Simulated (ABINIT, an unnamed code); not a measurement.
# Converging GW for KRb2InF6 (Fm-3m) in ABINIT

Aim: raise bands and screening cutoff together for KRb2InF6 (Fm-3m) and follow gap and time.

Method: LDA and many-body steps on it, plane waves, in ABINIT 10.8.3.

## (1) The starting structure

It takes space group Fm-3m (No. 225, cubic). Conventional cell: a = 9.091 Å, b = 9.091 Å, c = 9.091 Å, α = 90.00°, β = 90.00°, γ = 90.00°. K has 6 F at 2.47 Å nearest. Nearest to Rb lie 12 F at 3.22 Å. Nearest to In lie 6 F at 2.07 Å. Nearest to F lie 1 In at 2.07 Å and 1 K at 2.47 Å and 4 Rb at 3.22 Å. Farther neighbours and most contacts between anions are not listed.

The cell and positions come from the Crystallography Open Database and are kept as given unless a step says otherwise.

## (2) Empty states on the mesh, 2×2×2 mesh, 472 bands

This step: ABINIT 10.8.3; DFT, LDA, plane waves, norm-conserving pseudopotentials.

The sums over transitions need many empty states on a uniform mesh; this step solves for them.

Contents of run.abi:

```
acell 3*1.0 Angstrom
rprim 
  -0.000000000000 4.545515000000 4.545515000000
  4.545515000000 -0.000000000000 4.545515000000
  4.545515000000 4.545515000000 -0.000000000000
ntypat 4
znucl 19 37 49 9
natom 10
typat 1 2 2 3 4 4 4 4 4 4
xred 
  0.500000000000 0.500000000000 0.500000000000
  0.250000000000 0.250000000000 0.250000000000
  0.750000000000 0.750000000000 0.750000000000
  0.000000000000 -0.000000000000 -0.000000000000
  0.228000000000 0.228000000000 0.772000000000
  0.772000000000 0.772000000000 0.228000000000
  0.772000000000 0.228000000000 0.228000000000
  0.228000000000 0.772000000000 0.772000000000
  0.228000000000 0.772000000000 0.228000000000
  0.772000000000 0.228000000000 0.772000000000
pp_dirpath "pseudos"
pseudos "K.upf, Rb.upf, In.upf, F.upf"
ecut 36
ngkpt 2 2 2
nshiftk 1
shiftk 0 0 0
kptopt 1
chksymbreak 0
iscf -2
irdden 1
istwfk *1
nband 472
nbdbuf 42
tolwfr 1e-09
nstep 60
prtvol 0
indata_prefix "in"
outdata_prefix "out"
tmpdata_prefix "tmp"
```

Started as:

```bash
> OMP_NUM_THREADS=2 mpirun -n 3 abinit run.abi > log
```

Numbers of over 12 decimals in the logs are rounded to 6 here.

The log of the run:

```text
.Version 10.8.3 of ABINIT. v10.8.2 released Aug 2026.

 Symmetries : space group Fm -3 m (#225); Bravais cF (face-center cubic)
[... echo of the input left out ...]
== DATASET  1 ==================================================================
-   mpi_nproc: 3, omp_nthreads: 2 (-1 if OMP is not activated)

--- !DatasetInfo
iteration_state: {dtset: 1, }
dimensions: {natom: 10, nkpt: 3, mband: 472, nsppol: 1, nspinor: 1, nspden: 1, mpw: 13107, }
cutoff_energies: {ecut:  36.0, pawecutdg:  -1.0, }
[...]
3.46560    3.46562    3.46568    3.47604    3.47622    3.49701    3.49716    3.49746
   3.50732    3.50945    3.51467    3.51925    3.52262    3.53140    3.53614    3.53994
 prteigrs : prtvol=0 or 1, do not print more k-points.

== END DATASET(S) ==============================================================
================================================================================

 -outvars: echo values of variables after computation  --------
            nband         472
             nkpt           3
          spgroup         225
 [... the other variables as echoed above ...]

 Calculation completed.
```

Wall time 7.5 min (3 MPI ranks of Intel Xeon 6975P-C (Granite Rapids), shared host); peak memory 0.81 GiB.

Numbers from this step:

* gap: 5.266 eV
* k of the valence top: 0.5, 0, 0
* k of the conduction bottom: 0, 0, 0
* least direct gap: 5.358 eV
* k points computed: 3
* lowest point of the top converged band, above the valence top: 90.6147 eV

On this mesh the gap is 5.266 eV.

The density comes from a self-consistent run that is not shown.

## (3) Screening, 2×2×2 mesh, 93 bands, screening to 76.2 eV

The RPA dielectric matrix is built and inverted for each q.

This step: RPA screening on LDA, plane waves, norm-conserving pseudopotentials.

run.abi: that of step 2 with these lines changed.

```diff
@@ -28,10 +28,11 @@
 chksymbreak 0
-iscf -2
-irdden 1
 istwfk *1
-nband 472
-nbdbuf 42
-tolwfr 1e-09
-nstep 60
-prtvol 0
+occopt 1
+irdwfk 1
+optdriver 3
+nband 93
+ecuteps 2.8
+inclvkb 2
+awtr 1
+symchi 1
 indata_prefix "in"
```

Started as:

```bash
> OMP_NUM_THREADS=1 mpirun -n 8 abinit run.abi > log
```

The log of the run:

```text
.Version 10.8.3 of ABINIT. v10.8.2 released Aug 2026.

 Symmetries : space group Fm -3 m (#225); Bravais cF (face-center cubic)
[... echo of the input left out ...]
== DATASET  1 ==================================================================
-   mpi_nproc: 8, omp_nthreads: 1 (-1 if OMP is not activated)

--- !DatasetInfo
iteration_state: {dtset: 1, }
dimensions: {natom: 10, nkpt: 3, mband: 93, nsppol: 1, nspinor: 1, nspden: 1, mpw: 13107, }
cutoff_energies: {ecut:  36.0, pawecutdg:  -1.0, }
electrons: {nelect:   9.00000000E+01, charge:   0.00000000E+00, occopt:   1.00000000E+00, tsmear:   1.00000000E-02, }

 SCREENING: Calculation of the susceptibility and dielectric matrices

 Based on a program developped by R.W. Godby, V. Olevano, G. Onida, and L. Reining.
 Incorporated in ABINIT by V. Olevano, G.-M. Rignanese, and M. Torrent.
.Using double precision arithmetic ; gwpc =  8

[... cell and pseudopotentials left out ...]
--------------------------------------------------------------------------------

 ==== K-mesh for the wavefunctions ====
 Number of points in the irreducible wedge :     3
[... list of points left out ...]
 Together with 48 symmetry operations and time-reversal symmetry
 yields     8 points in the full Brillouin Zone.

 ==== Q-mesh for the screening function ====
 Number of points in the irreducible wedge :     3
[... list of points left out ...]
 Together with 48 symmetry operations and time-reversal symmetry
 yields     8 points in the full Brillouin Zone.

 setmesh: FFT mesh size selected  =    45x   45x   45
          total number of points  =        91125

 vcoul_init : cutoff-mode = AUXILIARY_FUNCTION
 q-points for optical limit:   1
     1)      0.000010    0.000020    0.000030

- screening: taking advantage of time-reversal symmetry
- Maximum band index for partially occupied states nbvw = 45
- Remaining bands to be divided among processors   nbcw = 48
- Number of bands treated by each node ~6

 Number of electrons calculated from density =   90.0000; Expected =   90.0000
 average of density, n =  0.071001
 r_s =    1.4981
 omega_plasma =   25.7033 [eV]

 calculating chi0 at frequencies [eV] :
  1    0.000000E+00    0.000000E+00
  2    0.000000E+00    2.570330E+01

--------------------------------------------------------------------------------
  q-point number  1        q = ( 0.000000, 0.000000, 0.000000) [r.l.u.]
--------------------------------------------------------------------------------
[... chi0 elements left out ...]
 For q-point:  0.000010 0.000020 0.000030
  dielectric constant =   2.0055
  dielectric constant without local fields =   2.1704

  Average fulfillment of the sum rule on Im[epsilon] for q-point    1 :     23.05  [%]
[... wings left out ...]
  q-point number  2        q = ( 0.500000, 0.000000, 0.000000) [r.l.u.]
--------------------------------------------------------------------------------
[... chi0 elements left out ...]
  Average fulfillment of the sum rule on Im[epsilon] for q-point    2 :     28.13  [%]

 [... 1 further q-points ...]
```

Elapsed: 24 s, on 8 MPI ranks; peak memory 4.1 GiB.

Numbers from this step:

```yaml
eps_infinity_with_local_fields_on_this_mesh_along_the_program_s_q_direction: 2.006
the_same_without_local_fields: 2.170
plasma_frequency: 25.70 eV
plane_waves_in_the_screening_matrix: 283
```

Local fields lower ε∞ by 8 %. On a Γ-centred mesh this coarse the value itself is usually too large, while a short band sum pulls it down.

## (4) 93 bands, 76.2 eV

The self-energy is evaluated for the states that the input lists, and the levels follow from it, in one-shot runs by the linearised quasiparticle equation.

This step: G0W0 on LDA, plane waves, norm-conserving pseudopotentials.

run.abi: that of step 3 with these lines changed.

```diff
@@ -31,8 +31,17 @@
 irdwfk 1
-optdriver 3
+optdriver 4
 nband 93
+gwcalctyp 0
+ecutsigx 36
+symsigma 1
+nkptgw 2
+kptgw 
+  0.5000000000 0.0000000000 0.0000000000
+  0.0000000000 0.0000000000 0.0000000000
+bdgw 
+  44 47
+  43 48
 ecuteps 2.8
-inclvkb 2
-awtr 1
-symchi 1
+irdscr 1
+ppmodel 1
 indata_prefix "in"
```

The log of the run:

```text
.Version 10.8.3 of ABINIT. v10.8.2 released Aug 2026.

 Symmetries : space group Fm -3 m (#225); Bravais cF (face-center cubic)
[... echo of the input left out ...]
== DATASET  1 ==================================================================
-   mpi_nproc: 8, omp_nthreads: 1 (-1 if OMP is not activated)

--- !DatasetInfo
iteration_state: {dtset: 1, }
dimensions: {natom: 10, nkpt: 3, mband: 93, nsppol: 1, nspinor: 1, nspden: 1, mpw: 13107, }
cutoff_energies: {ecut:  36.0, pawecutdg:  -1.0, }
electrons: {nelect:   9.00000000E+01, charge:   0.00000000E+00, occopt:   1.00000000E+00, tsmear:   1.00000000E-02, }

 SIGMA: Calculation of the GW corrections

 Based on a program developped by R.W. Godby, V. Olevano, G. Onida, and L. Reining.
 Incorporated in ABINIT by V. Olevano, G.-M. Rignanese, and M. Torrent.
.Using double precision arithmetic ; gwpc =  8

[... cell and pseudopotentials left out ...]
--------------------------------------------------------------------------------

 ==== K-mesh for the wavefunctions ====
 Number of points in the irreducible wedge :     3
[... list of points left out ...]
 Together with 48 symmetry operations and time-reversal symmetry
 yields     8 points in the full Brillouin Zone.

 ==== Q-mesh for screening function ====
 Number of points in the irreducible wedge :     3
[... list of points left out ...]
 Together with 48 symmetry operations and time-reversal symmetry
 yields     8 points in the full Brillouin Zone.

 vcoul_init : cutoff-mode = AUXILIARY_FUNCTION
 q-points for optical limit:   1
     1)      0.000010    0.000020    0.000030
 setmesh: FFT mesh size selected  =    72x   72x   72
          total number of points  =       373248

 Number of electrons calculated from density =   90.0000; Expected =   90.0000
 average of density, n =  0.071001
 r_s =    1.4981
 omega_plasma =   25.7033 [eV]

 === KS Band Gaps ===
  >>>> For spin  1
   Minimum direct gap =   5.3583 [eV], located at k-point      :   0.0000  0.0000  0.0000
   Fundamental gap    =   5.2661 [eV], Top of valence bands at :   0.5000  0.0000  0.0000
                                       Bottom of conduction at :   0.0000  0.0000  0.0000
 SIGMA fundamental parameters:
 PLASMON POLE MODEL  1
 number of plane-waves for SigmaX                13107
 number of plane-waves for SigmaC and W            283
 number of plane-waves for wavefunctions         13107
 number of bands                                    93
 number of independent spin polarizations            1
 number of spinorial components                      1
 number of k-points in IBZ                           3
 number of q-points in IBZ                           3
 number of symmetry operations                      48
 number of k-points in BZ                            8
 number of q-points in BZ                            8
 number of frequencies for dSigma/dE                 9
 frequency step for dSigma/dE [eV]                0.25
 number of omega for Sigma on real axis              0
 max omega for Sigma on real axis  [eV]           0.00
 zcut for avoiding poles [eV]                     0.10

 EPSILON^-1 parameters (SCR file):
 dimension of the eps^-1 matrix on file            283
 dimension of the eps^-1 matrix used               283
 number of plane-waves for wavefunctions         13107
 number of bands                                    93
 number of q-points in IBZ                           3
 number of frequencies                               2
 number of real frequencies                          1
 number of imag frequencies                          1

 matrix elements of self-energy operator (all in [eV])

 Perturbative Calculation

--- !SelfEnergy_ee
iteration_state: {dtset: 1, }
kpoint     : [   0.500,    0.000,    0.000, ]
spin       : 1
KS_gap     :    6.662
QP_gap     :   11.455
Delta_QP_KS:    4.794
data: !SigmaeeData |
     Band     E0 <VxcDFT>   SigX SigC(E0)      Z dSigC/dE  Sig(E)    E-E0       E
       44  -1.439 -23.263 -30.029   4.629   0.808  -0.238 -24.990  -1.727  -3.166
       45  -1.439 -23.263 -30.029   4.629   0.808  -0.238 -24.990  -1.727  -3.166
       46   5.222 -15.623 -10.574  -1.548   0.876  -0.142 -12.556   3.067   8.289
       47   6.491 -10.257  -5.455  -1.994   0.893  -0.120  -7.750   2.507   8.998

--- !SelfEnergy_ee
iteration_state: {dtset: 1, }
kpoint     : [   0.000,    0.000,    0.000, ]
spin       : 1
KS_gap     :    5.358
QP_gap     :    9.837
Delta_QP_KS:    4.478
data: !SigmaeeData |
     Band     E0 <VxcDFT>   SigX SigC(E0)      Z dSigC/dE  Sig(E)    E-E0       E
       43  -1.531 -22.100 -29.597   5.116   0.795  -0.259 -23.992  -1.892  -3.423
       44  -1.531 -22.100 -29.597   5.116   0.795  -0.259 -23.992  -1.892  -3.423
       45  -1.531 -22.100 -29.597   5.116   0.795  -0.259 -23.992  -1.892  -3.423
       46   3.827 -11.717  -6.952  -1.866   0.892  -0.121  -9.130   2.586   6.413
       47   7.409  -8.254  -3.378  -1.923   0.906  -0.104  -5.578   2.676  10.085
       48   7.409  -8.254  -3.378  -1.923   0.906  -0.104  -5.578   2.676  10.085

== END DATASET(S) ==============================================================
================================================================================

 -outvars: echo values of variables after computation  --------
           etotal      0.0000000000E+00
            nband          93
             nkpt           3
          spgroup         225
 [... the other variables as echoed above ...]

 Calculation completed.
```

Wall time 8 s (8 MPI ranks); peak memory 2.9 GiB; 61 s of CPU time.

Numbers from this step:

- G0W0 gap on the points computed: 9.579 eV
- starting gap on the mesh: 5.266 eV
- k of the valence top: 0.5, 0, 0
- k of the conduction bottom: 0, 0, 0
- Z at the valence top: 0.808
- Z at the conduction bottom: 0.892
- least direct G0W0 gap on the computed points: 9.836 eV

The gap on the mesh goes from 5.27 eV to 9.58 eV, a correction of +4.31 eV.

## (5) Screening, 2×2×2 mesh, 202 bands, screening to 141.5 eV

This step: RPA screening on LDA, plane waves, norm-conserving pseudopotentials.

run.abi: that of step 4 with these lines changed.

```diff
@@ -31,17 +31,8 @@
 irdwfk 1
-optdriver 4
-nband 93
-gwcalctyp 0
-ecutsigx 36
-symsigma 1
-nkptgw 2
-kptgw 
-  0.5000000000 0.0000000000 0.0000000000
-  0.0000000000 0.0000000000 0.0000000000
-bdgw 
-  44 47
-  43 48
-ecuteps 2.8
-irdscr 1
-ppmodel 1
+optdriver 3
+nband 202
+ecuteps 5.2
+inclvkb 2
+awtr 1
+symchi 1
 indata_prefix "in"
```

The log of the run:

```text
.Version 10.8.3 of ABINIT. v10.8.2 released Aug 2026.

 Symmetries : space group Fm -3 m (#225); Bravais cF (face-center cubic)
[... echo of the input left out ...]
== DATASET  1 ==================================================================
-   mpi_nproc: 8, omp_nthreads: 1 (-1 if OMP is not activated)

--- !DatasetInfo
iteration_state: {dtset: 1, }
dimensions: {natom: 10, nkpt: 3, mband: 202, nsppol: 1, nspinor: 1, nspden: 1, mpw: 13107, }
cutoff_energies: {ecut:  36.0, pawecutdg:  -1.0, }
electrons: {nelect:   9.00000000E+01, charge:   0.00000000E+00, occopt:   1.00000000E+00, tsmear:   1.00000000E-02, }

 SCREENING: Calculation of the susceptibility and dielectric matrices

 Based on a program developped by R.W. Godby, V. Olevano, G. Onida, and L. Reining.
 Incorporated in ABINIT by V. Olevano, G.-M. Rignanese, and M. Torrent.
.Using double precision arithmetic ; gwpc =  8

[... cell and pseudopotentials left out ...]
--------------------------------------------------------------------------------

 ==== K-mesh for the wavefunctions ====
 Number of points in the irreducible wedge :     3
[... list of points left out ...]
 Together with 48 symmetry operations and time-reversal symmetry
 yields     8 points in the full Brillouin Zone.

 ==== Q-mesh for the screening function ====
 Number of points in the irreducible wedge :     3
[... list of points left out ...]
 Together with 48 symmetry operations and time-reversal symmetry
 yields     8 points in the full Brillouin Zone.

 setmesh: FFT mesh size selected  =    45x   45x   45
          total number of points  =        91125

 vcoul_init : cutoff-mode = AUXILIARY_FUNCTION
 q-points for optical limit:   1
     1)      0.000010    0.000020    0.000030

- screening: taking advantage of time-reversal symmetry
- Maximum band index for partially occupied states nbvw = 45
- Remaining bands to be divided among processors   nbcw = 157
- Number of bands treated by each node ~19

 Number of electrons calculated from density =   90.0000; Expected =   90.0000
 average of density, n =  0.071001
 r_s =    1.4981
 omega_plasma =   25.7033 [eV]

 calculating chi0 at frequencies [eV] :
  1    0.000000E+00    0.000000E+00
  2    0.000000E+00    2.570330E+01

--------------------------------------------------------------------------------
  q-point number  1        q = ( 0.000000, 0.000000, 0.000000) [r.l.u.]
--------------------------------------------------------------------------------
[... chi0 elements left out ...]
 For q-point:  0.000010 0.000020 0.000030
  dielectric constant =   2.0731
  dielectric constant without local fields =   2.2823

  Average fulfillment of the sum rule on Im[epsilon] for q-point    1 :     46.38  [%]
[... wings left out ...]
  q-point number  2        q = ( 0.500000, 0.000000, 0.000000) [r.l.u.]
--------------------------------------------------------------------------------
[... chi0 elements left out ...]
  Average fulfillment of the sum rule on Im[epsilon] for q-point    2 :     50.97  [%]

 [... 1 further q-points ...]
```

Run time: 71 s. Hardware: 8 MPI ranks; peak memory 4.7 GiB; 9.4 min of CPU time.

This step gave:

- ε∞ with local fields, on this mesh, along the program's q direction: 2.073
- the same without local fields: 2.282
- plasma frequency: 25.70 eV
- plane waves in the screening matrix: 725

[end of part 1 of 2]

[Paths, hosts, dates, memory and timing lines, banners, echoed tables and standing remarks are left out of the program output.]

[Logs are printed without paths, hosts, clocks, repeated set-up lines and the standing remarks that a program may print on its own settings, such as how far it seeks lower states.]

[Runs of the session that timed out or met a known fault of the program may be left out.]

[Hosts, paths, dates, database ids (printed as entryN), source tags and the programs' standing remarks are cut or masked in the printed files.]

[G0W0 gaps are taken among the corrected bands and points alone; a level outside them can change the order at an edge.]

[Where the unnamed code stands beside ABINIT at settings called matched, ABINIT's density can come from a denser mesh and the files from another edition; pairs whose starting gaps differed by over 0.03 eV were left out, so agreement reads better than it is.]
